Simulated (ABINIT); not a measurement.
# Quasiparticle gap of MgO (P6_3/mmc) in ABINIT, part 2 of 3

Aim: the G0W0 gap of MgO (P6_3/mmc) on LDA, step by step.

ABINIT 10.8.3; LDA and many-body steps on it, plane waves. Known limits of the many-body steps: not at the basis limit; coarse k mesh.

So far. Step 2 (Ground state): The gap is direct, at Γ.

**3. Bands along the symmetry lines**

Level of this step: DFT, LDA, plane waves, norm-conserving pseudopotentials (ABINIT).

Levels along a band path, at the cheap level, show where the edges lie and whether the meshes to come will hold them.

File run.abi:

```
acell 3*1.0 Angstrom
rprim 
  3.486377862706 0.000000000024 0.000000000000
  -1.743188931373 3.019291796283 0.000000000000
  0.000000000000 0.000000000000 4.178041220000
ntypat 2
znucl 12 8
natom 4
typat 1 1 2 2
xred 
  0.666666666667 0.333333333333 0.750000000000
  0.333333333333 0.666666666667 0.250000000000
  0.666666666667 0.333333333333 0.250000000000
  0.333333333333 0.666666666667 0.750000000000
pp_dirpath "pseudos"
pseudos "Mg.upf, O.upf"
ecut 38
iscf -2
irdden 1
kptopt 0
nkpt 75
kpt 
  0.00000000 0.00000000 0.00000000
  0.06250000 0.00000000 0.00000000
  0.12500000 0.00000000 0.00000000
  0.18750000 0.00000000 0.00000000
  0.25000000 0.00000000 0.00000000
  0.31250000 0.00000000 0.00000000
  0.37500000 0.00000000 0.00000000
  0.43750000 0.00000000 0.00000000
  0.50000000 0.00000000 0.00000000
  0.47916667 0.04166667 0.00000000
  0.45833333 0.08333333 0.00000000
  0.43750000 0.12500000 0.00000000
  0.41666666 0.16666666 0.00000000
  0.39583333 0.20833333 0.00000000
  0.37500000 0.25000000 0.00000000
  0.35416666 0.29166666 0.00000000
  0.33333333 0.33333333 0.00000000
  0.29166666 0.29166666 0.00000000
  0.25000000 0.25000000 0.00000000
  0.20833333 0.20833333 0.00000000
  0.16666666 0.16666666 0.00000000
  0.12500000 0.12500000 0.00000000
  0.08333333 0.08333333 0.00000000
  0.04166667 0.04166667 0.00000000
  0.00000000 0.00000000 0.00000000
  0.00000000 0.00000000 0.06250000
  0.00000000 0.00000000 0.12500000
  0.00000000 0.00000000 0.18750000
  0.00000000 0.00000000 0.25000000
  0.00000000 0.00000000 0.31250000
  0.00000000 0.00000000 0.37500000
  0.00000000 0.00000000 0.43750000
  0.00000000 0.00000000 0.50000000
  0.06250000 0.00000000 0.50000000
  0.12500000 0.00000000 0.50000000
  0.18750000 0.00000000 0.50000000
  0.25000000 0.00000000 0.50000000
  0.31250000 0.00000000 0.50000000
  0.37500000 0.00000000 0.50000000
  0.43750000 0.00000000 0.50000000
  0.50000000 0.00000000 0.50000000
  0.47916667 0.04166667 0.50000000
  0.45833333 0.08333333 0.50000000
  0.43750000 0.12500000 0.50000000
  0.41666666 0.16666666 0.50000000
  0.39583333 0.20833333 0.50000000
  0.37500000 0.25000000 0.50000000
  0.35416666 0.29166666 0.50000000
  0.33333333 0.33333333 0.50000000
  0.29166666 0.29166666 0.50000000
  0.25000000 0.25000000 0.50000000
  0.20833333 0.20833333 0.50000000
  0.16666666 0.16666666 0.50000000
  0.12500000 0.12500000 0.50000000
  0.08333333 0.08333333 0.50000000
  0.04166667 0.04166667 0.50000000
  0.00000000 0.00000000 0.50000000
  0.50000000 0.00000000 0.50000000
  0.50000000 0.00000000 0.43750000
  0.50000000 0.00000000 0.37500000
  0.50000000 0.00000000 0.31250000
  0.50000000 0.00000000 0.25000000
  0.50000000 0.00000000 0.18750000
  0.50000000 0.00000000 0.12500000
  0.50000000 0.00000000 0.06250000
  0.50000000 -0.00000000 0.00000000
  0.33333333 0.33333333 0.50000000
  0.33333333 0.33333333 0.43750000
  0.33333333 0.33333333 0.37500000
  0.33333333 0.33333333 0.31250000
  0.33333333 0.33333333 0.25000000
  0.33333333 0.33333333 0.18750000
  0.33333333 0.33333333 0.12500000
  0.33333333 0.33333333 0.06250000
  0.33333333 0.33333333 0.00000000
istwfk *1
nband 27
nbdbuf 6
tolwfr 1e-07
nstep 50
prtwf 0
prtvol 0
indata_prefix "in"
outdata_prefix "out"
tmpdata_prefix "tmp"
```

On the command line:

```console
OMP_NUM_THREADS=1 mpirun -n 8 abinit run.abi > log
```

Numbers of over 12 decimals in the logs are rounded to 6 here.

Output:

```text
.Version 10.8.3 of ABINIT. v10.8.2 released Aug 2026.

 Symmetries : space group P6_3/m m c (#194); Bravais hP (primitive hexag.)
[... echo of the input left out ...]
== DATASET  1 ==================================================================
-   mpi_nproc: 8, omp_nthreads: 1 (-1 if OMP is not activated)

--- !DatasetInfo
iteration_state: {dtset: 1, }
dimensions: {natom: 4, nkpt: 75, mband: 27, nsppol: 1, nspinor: 1, nspden: 1, mpw: 3346, }
cutoff_energies: {ecut:  38.0, pawecutdg:  -1.0, }
electrons: {nelect:   3.20000000E+01, charge:   0.00000000E+00, occopt:   1.00000000E+00, tsmear:   1.00000000E-02, }

 Real(R)+Recip(G) space primitive vectors, cartesian coordinates (Bohr,Bohr^-1):
 R(1)=  6.5882993  0.0000000  0.0000000  G(1)=  0.1517842  0.0876327  0.0000000
 R(2)= -3.2941497  5.7056346  0.0000000  G(2)=  0.0000000  0.1752653  0.0000000
 R(3)=  0.0000000  0.0000000  7.8953536  G(3)=  0.0000000  0.0000000  0.1266568
 Unit cell volume ucvol=  2.9678973E+02 bohr^3
 Angles (23,13,12)=  9.00000000E+01  9.00000000E+01  1.20000000E+02 degrees

 getcut: wavevector=  0.0000  0.0000  0.0000  ngfft=  40  40  45
         ecut(hartree)=     38.000   => boxcut(ratio)=   2.00828

--- Pseudopotential description ------------------------------------------------
- Mg Generated using ONCVPSP code by D. R. Hamann
- 12.00000  10.00000  180309                  znucl, zion, pspdat
12 -1012 1 -1 1510                            pspcod,pspxc,lmax,lloc,mmax
     nproj     2     2     0
  pspatm : epsatm=    9.23542517
         --- l  ekb(1:nproj) -->
             0    2.239033   -0.828749
             1   -6.545315   -2.523783
 pspatm: atomic psp has been read  and splines computed

- O Generated using ONCVPSP code by D. R. Hamann
-  8.00000   6.00000  201201                  znucl, zion, pspdat
12 -1012 2 -1 926                             pspcod,pspxc,lmax,lloc,mmax
     nproj     2     2     1
  pspatm : epsatm=    6.27558587
         --- l  ekb(1:nproj) -->
             0    6.026028    0.816167
[...]
2   -1.033686
 pspatm: atomic psp has been read  and splines computed

--------------------------------------------------------------------------------

================================================================================
 prteigrs : about to open file out_EIG
 Non-SCF case, kpt    1 (  0.00000  0.00000  0.00000), residuals and eigenvalues=
  2.87E-08  2.84E-08  6.09E-08  5.86E-08  1.15E-08  4.36E-08  7.19E-08  6.93E-08
  2.42E-08  1.14E-08  1.88E-08  6.06E-08  4.70E-08  4.77E-08  7.73E-08  4.59E-08
  2.96E-08  6.63E-08  6.75E-08  5.69E-08  7.75E-09  1.84E-07  1.44E-06  2.10E-08
[...]
-2.5197E+00 -2.5192E+00 -1.3246E+00 -1.3239E+00 -1.3239E+00 -1.3228E+00
 -1.3228E+00 -1.3217E+00 -5.0254E-01 -4.4847E-01 -2.7259E-02  4.3499E-02
  4.3499E-02  7.8007E-02  7.8007E-02  1.0731E-01  2.3102E-01  4.4784E-01
[...]
Non-SCF case, kpt    3 (  0.12500  0.00000  0.00000), residuals and eigenvalues=
[...]
Non-SCF case, kpt   74 (  0.33333  0.33333  0.06250), residuals and eigenvalues=
[...]
Non-SCF case, kpt   75 (  0.33333  0.33333  0.00000), residuals and eigenvalues=
[...]
2.6307E-02  4.0203E-02  4.0203E-02  7.4633E-02  3.7030E-01  4.3417E-01
  4.9881E-01  4.9881E-01  5.9862E-01  6.2130E-01  6.2130E-01  6.8053E-01
[...]
--- !ResultsGS
iteration_state: {dtset: 1, }
comment   : Summary of ground state results
lattice_vectors:
- [  6.5882993,   0.0000000,   0.0000000, ]
- [ -3.2941497,   5.7056346,   0.0000000, ]
- [  0.0000000,   0.0000000,   7.8953536, ]
lattice_lengths: [   6.58830,    6.58830,    7.89535, ]
lattice_angles: [ 90.000,  90.000, 120.000, ] # degrees, (23, 13, 12)
lattice_volume:   2.9678973E+02
convergence: {deltae:  0.000E+00, res2:  0.000E+00, residm:  9.987E-08, diffor:  0.000E+00, }
etotal    :  -1.51822494E+02
entropy   :   0.00000000E+00
fermie    :   1.07305311E-01
cartesian_stress_tensor: null
pressure_GPa: null
xred      :
- [  6.6667E-01,   3.3333E-01,   7.5000E-01, Mg]
- [  3.3333E-01,   6.6667E-01,   2.5000E-01, Mg]
- [  6.6667E-01,   3.3333E-01,   2.5000E-01,  O]
- [  3.3333E-01,   6.6667E-01,   7.5000E-01,  O]
cartesian_forces: null
force_length_stats: {min: null, max: null, mean: null, }

 Integrated electronic density in atomic spheres:
 ------------------------------------------------
 Atom  Sphere_radius  Integrated_density
[...]
================================================================================

 ----iterations are completed or convergence reached----

 Mean square residual over all n,k,spin=   40.908E-09; max=  99.873E-09
 reduced coordinates (array xred) for    4 atoms
[...]
cartesian coordinates (angstrom) at end:
    1      1.743189     1.006431     3.133531
    2     -1.333e-11     2.012861     1.044510
    3      1.743189     1.006431     1.044510
    4     -1.333e-11     2.012861     3.133531
 length scales=  1.889726125908  1.889726125908  1.889726125908 bohr
              =  1.000000000000  1.000000000000  1.000000000000 angstroms
 prteigrs : about to open file out_EIG
 Eigenvalues (hartree) for nkpt=  75  k points:
 kpt#   1, nband= 27, wtk=  1.00000, kpt=  0.0000  0.0000  0.0000 (reduced coord)
[...]
kpt#   2, nband= 27, wtk=  1.00000, kpt=  0.0625  0.0000  0.0000 (reduced coord)
[...]
kpt#   3, nband= 27, wtk=  1.00000, kpt=  0.1250  0.0000  0.0000 (reduced coord)
[...]
kpt#  74, nband= 27, wtk=  1.00000, kpt=  0.3333  0.3333  0.0625 (reduced coord)
[...]
0.68519    0.83152    0.95441
 kpt#  75, nband= 27, wtk=  1.00000, kpt=  0.3333  0.3333  0.0000 (reduced coord)
[...]
-0.46504   -0.46504   -0.02734    0.02631    0.02631    0.04020    0.04020    0.07463
   0.37030    0.43417    0.49881    0.49881    0.59862    0.62130    0.62130    0.68053
   0.68053    0.83236    0.95298

== END DATASET(S) ==============================================================
================================================================================

 -outvars: echo values of variables after computation  --------
            nband          27
             nkpt          75
          spgroup         194
 [... the other variables as echoed above ...]

 Calculation completed.
```

The job ended after 11 s (8 MPI ranks of Arm Neoverse V2, shared host; peak memory 0.58 GiB; 88 s of CPU time).

This step gave:

* gap: 3.366 eV
* k of the valence top: 0, 0, 0
* k of the conduction bottom: 0, 0, 0
* least direct gap: 3.366 eV

The gap is 3.366 eV, as in the run before at this level.

The electronic bands at the labelled points (eV, zero at the top of the highest filled band):

```
    point  band 13  band 14  band 15  band 16  band 17  band 18  band 19  band 20
        Γ    -1.74    -0.80    -0.80     0.00     3.37     9.27    12.07    12.31
  halfway    -2.09    -1.62    -0.61    -0.48     5.31     9.96    10.91    10.93
        M    -2.35    -1.98    -1.31    -0.52     6.85     8.95     9.73    11.87
  halfway    -2.24    -2.00    -1.43    -0.72     7.01     9.27     9.49    11.63
        K    -2.20    -1.83    -1.83    -0.89     7.16     8.89    10.65    10.65
  halfway    -2.38    -1.54    -0.69    -0.63     5.74     9.96    10.49    11.04
        Γ    -1.74    -0.80    -0.80     0.00     3.37     9.27    12.07    12.31
  halfway    -1.61    -0.99    -0.94    -0.94     4.44     8.29    12.19    12.19
        A    -1.29    -1.29    -1.29    -1.29     6.36     6.36    12.67    12.67
  halfway    -1.42    -1.42    -0.93    -0.93     6.84     6.84    12.00    12.00
        L    -1.54    -1.54    -0.82    -0.82     7.18     7.18    11.78    11.78
  halfway    -2.08    -2.08    -0.52    -0.52     7.56     7.56    11.31    11.31
        H    -2.50    -2.50    -0.37    -0.37     8.01     8.01    10.72    10.72
  halfway    -1.65    -1.65    -0.76    -0.76     7.01     7.01    11.85    11.85
        A    -1.29    -1.29    -1.29    -1.29     6.36     6.36    12.67    12.67
jump to L    -1.54    -1.54    -0.82    -0.82     7.18     7.18    11.78    11.78
  halfway    -2.13    -1.73    -0.85    -0.62     6.97     7.79    10.68    12.42
        M    -2.35    -1.98    -1.31    -0.52     6.85     8.95     9.73    11.87
jump to H    -2.50    -2.50    -0.37    -0.37     8.01     8.01    10.72    10.72
  halfway    -3.17    -1.43    -0.85    -0.85     7.39     8.65    10.71    10.71
        K    -2.20    -1.83    -1.83    -0.89     7.16     8.89    10.65    10.65
```

The electronic bands as a text plot (rows in eV, shown from -8.0 to 9.4 only):

```
    9.0 |     +++++++++      ++                            +  +++
    8.3 |                      +             +           ++ ++
    7.6 |                       +         +++ ++++     ++   ++++
    6.8 |      ++++++++          +  ++++++        +++  +++++    +
    6.1 |    ++        +         +++                 ++
    5.4 |   +           +
    4.7 |  +             +     ++
    3.9 | +               +++ +
    3.2 |+                   +
    2.5 |
    1.8 |
    1.0 |
    0.3 |*
   -0.4 | *********    ********           *********    *******
   -1.1 |***  ********** *****************         ****** **  ***
   -1.8 |*************************     *****    ***    ***** *  *
   -2.6 |  ** ****** *****       ****       ****    ***  ****  **
   -3.3 |*********** ************    **      *   ***   **  ******
   -4.0 |           *                  ****** ***      ****
   -4.7 |
   -5.5 |
   -6.2 |
   -6.9 |
   -7.6 |
         Γ      M   K        Γ    A      L   H       A|L  M|H   K
```

**4. Empty states on the mesh, 3×3×4 mesh, 235 bands**

The sums over transitions need many empty states on a uniform mesh; this step solves for them.

File run.abi:

```
acell 3*1.0 Angstrom
rprim 
  3.486377862706 0.000000000024 0.000000000000
  -1.743188931373 3.019291796283 0.000000000000
  0.000000000000 0.000000000000 4.178041220000
ntypat 2
znucl 12 8
natom 4
typat 1 1 2 2
xred 
  0.666666666667 0.333333333333 0.750000000000
  0.333333333333 0.666666666667 0.250000000000
  0.666666666667 0.333333333333 0.250000000000
  0.333333333333 0.666666666667 0.750000000000
pp_dirpath "pseudos"
pseudos "Mg.upf, O.upf"
ecut 38
ngkpt 3 3 4
nshiftk 1
shiftk 0 0 0
kptopt 1
chksymbreak 0
irdden 1
istwfk *1
nband 235
prtvol 0
optdriver 6
gwr_task "HDIAGO"
paral_kgb 0
occopt 1
indata_prefix "in"
outdata_prefix "out"
tmpdata_prefix "tmp"
```

Output:

```text
[banner, memory and clock lines left out]
.Version 10.8.3 of ABINIT. v10.8.2 released Aug 2026.

 Symmetries : space group P6_3/m m c (#194); Bravais hP (primitive hexag.)
[... echo of the input left out ...]
== DATASET  1 ==================================================================
-   mpi_nproc: 8, omp_nthreads: 1 (-1 if OMP is not activated)

--- !DatasetInfo
iteration_state: {dtset: 1, }
dimensions: {natom: 4, nkpt: 9, mband: 235, nsppol: 1, nspinor: 1, nspden: 1, mpw: 3333, }
cutoff_energies: {ecut:  38.0, pawecutdg:  -1.0, }
electrons: {nelect:   3.20000000E+01, charge:   0.00000000E+00, occopt:   1.00000000E+00, tsmear:   1.00000000E-02, }

.Using double precision arithmetic; gwpc =  8

- Reading GS density from: in_DEN

--- Pseudopotential description ------------------------------------------------
- Mg Generated using ONCVPSP code by D. R. Hamann
- 12.00000  10.00000  180309                  znucl, zion, pspdat
12 -1012 1 -1 1510                            pspcod,pspxc,lmax,lloc,mmax
     nproj     2     2     0
  pspatm : epsatm=    9.23542517
         --- l  ekb(1:nproj) -->
             0    2.239033   -0.828749
             1   -6.545315   -2.523783
 pspatm: atomic psp has been read  and splines computed

- O Generated using ONCVPSP code by D. R. Hamann
-  8.00000   6.00000  201201                  znucl, zion, pspdat
12 -1012 2 -1 926                             pspcod,pspxc,lmax,lloc,mmax
     nproj     2     2     1
  pspatm : epsatm=    6.27558587
         --- l  ekb(1:nproj) -->
             0    6.026028    0.816167
             1   -4.798959   -1.172522
             2   -1.033686
 pspatm: atomic psp has been read  and splines computed

   9.92704707E+02                                ecore*ucvol(ha*bohr**3)

 Total charge density [el/Bohr^3]
)     Maximum=    3.3719E+00  at reduced coord.    0.7000    0.3750    0.7111
)     Minimum=    3.3875E-03  at reduced coord.    0.0000    0.0000    0.0000
   Integrated=    3.2000E+01

 === KS gaps after direct diagonalization ===
 Direct band gap semiconductor
 Fundamental gap:     3.366 (eV)
   VBM:     2.920 (eV) at k: [ 0.0000E+00,  0.0000E+00,  0.0000E+00]
   CBM:     6.286 (eV) at k: [ 0.0000E+00,  0.0000E+00,  0.0000E+00]
 Direct gap:         3.366 (eV) at k: [ 0.0000E+00,  0.0000E+00,  0.0000E+00]

== END DATASET(S) ==============================================================

 -outvars: echo values of variables after computation  --------
           etotal      0.0000000000E+00
            nband         235
             nkpt           9
          spgroup         194
 [... the other variables as echoed above ...]

 Calculation completed.
```

It took 51 s on 8 MPI ranks; peak memory 5.2 GiB.

Numbers from this step:

- gap: 3.366 eV
- k of the valence top: 0, 0, 0
- k of the conduction bottom: 0, 0, 0
- least direct gap: 3.366 eV
- k points computed: 9
- lowest point of the top converged band, above the valence top: 148.5570 eV

On this mesh the gap is 3.366 eV.

**5. Screening, 3×3×4 mesh, 227 bands, screening to 244.9 eV**

The RPA dielectric matrix is built and inverted for each q.

This step: RPA screening on LDA, plane waves, norm-conserving pseudopotentials.

run.abi, as its differences from that of step 4:

```diff
@@ -22,10 +22,11 @@
 chksymbreak 0
-irdden 1
 istwfk *1
-nband 235
-prtvol 0
-optdriver 6
-gwr_task "HDIAGO"
-paral_kgb 0
 occopt 1
+irdwfk 1
+optdriver 3
+nband 227
+ecuteps 9
+inclvkb 2
+awtr 1
+symchi 1
 indata_prefix "in"
```

Output:

```text
.Version 10.8.3 of ABINIT. v10.8.2 released Aug 2026.

 Symmetries : space group P6_3/m m c (#194); Bravais hP (primitive hexag.)
[... echo of the input left out ...]
== DATASET  1 ==================================================================
-   mpi_nproc: 8, omp_nthreads: 1 (-1 if OMP is not activated)

--- !DatasetInfo
iteration_state: {dtset: 1, }
dimensions: {natom: 4, nkpt: 9, mband: 227, nsppol: 1, nspinor: 1, nspden: 1, mpw: 3333, }
cutoff_energies: {ecut:  38.0, pawecutdg:  -1.0, }
electrons: {nelect:   3.20000000E+01, charge:   0.00000000E+00, occopt:   1.00000000E+00, tsmear:   1.00000000E-02, }

 SCREENING: Calculation of the susceptibility and dielectric matrices

 Based on a program developped by R.W. Godby, V. Olevano, G. Onida, and L. Reining.
 Incorporated in ABINIT by V. Olevano, G.-M. Rignanese, and M. Torrent.
.Using double precision arithmetic ; gwpc =  8

[... cell and pseudopotentials left out ...]
--------------------------------------------------------------------------------

 ==== K-mesh for the wavefunctions ====
 Number of points in the irreducible wedge :     9
[... list of points left out ...]
 Together with 24 symmetry operations and time-reversal symmetry
 yields    36 points in the full Brillouin Zone.

 ==== Q-mesh for the screening function ====
 Number of points in the irreducible wedge :     9
[... list of points left out ...]
 Together with 24 symmetry operations and time-reversal symmetry
 yields    36 points in the full Brillouin Zone.

 setmesh: FFT mesh size selected  =    24x   24x   36
          total number of points  =        20736

 vcoul_init : cutoff-mode = AUXILIARY_FUNCTION
 q-points for optical limit:   1
     1)      0.000010    0.000020    0.000030

- screening: taking advantage of time-reversal symmetry
- Maximum band index for partially occupied states nbvw = 16
- Remaining bands to be divided among processors   nbcw = 211
- Number of bands treated by each node ~26

 Number of electrons calculated from density =   32.0000; Expected =   32.0000
 average of density, n =  0.107820
 r_s =    1.3034
 omega_plasma =   31.6742 [eV]

 calculating chi0 at frequencies [eV] :
  1    0.000000E+00    0.000000E+00
  2    0.000000E+00    3.167424E+01

--------------------------------------------------------------------------------
  q-point number  1        q = ( 0.000000, 0.000000, 0.000000) [r.l.u.]
--------------------------------------------------------------------------------
[... chi0 elements left out ...]
 For q-point:  0.000010 0.000020 0.000030
  dielectric constant =   2.9928
  dielectric constant without local fields =   3.2404

  Average fulfillment of the sum rule on Im[epsilon] for q-point    1 :     76.96  [%]
[... wings left out ...]
  q-point number  2        q = ( 0.333333, 0.000000, 0.000000) [r.l.u.]
--------------------------------------------------------------------------------
[... chi0 elements left out ...]
  Average fulfillment of the sum rule on Im[epsilon] for q-point    2 :     82.21  [%]

 [... 7 further q-points ...]
```

The job ended after 46 s (8 MPI ranks; peak memory 1.8 GiB).

This step gave:

```
ε∞ with local fields, on this mesh, along the program's q direction : 2.993
the same without local fields                                       : 3.240
plasma frequency                                                    : 31.67 eV
plane waves in the screening matrix                                 : 377
```

Local fields lower ε∞ by 8 %. On a Γ-centred mesh this coarse the value itself is usually too large, while a short band sum pulls it down.

[end of part 2 of 3]

[Paths, hosts, dates, memory and timing lines, banners, echoed tables and standing remarks are left out of the program output.]

[Logs are printed without paths, hosts, clocks, repeated set-up lines and the standing remarks that a program may print on its own settings, such as how far it seeks lower states.]

[Runs of the session that timed out or met a known fault of the program may be left out.]

[Hosts, paths, dates, database ids (printed as entryN), source tags and the programs' standing remarks are cut or masked in the printed files.]

[G0W0 gaps are taken among the corrected bands and points alone; a level outside them can change the order at an edge.]

[Where the unnamed code stands beside ABINIT at settings called matched, ABINIT's density can come from a denser mesh and the files from another edition; pairs whose starting gaps differed by over 0.03 eV were left out, so agreement reads better than it is.]
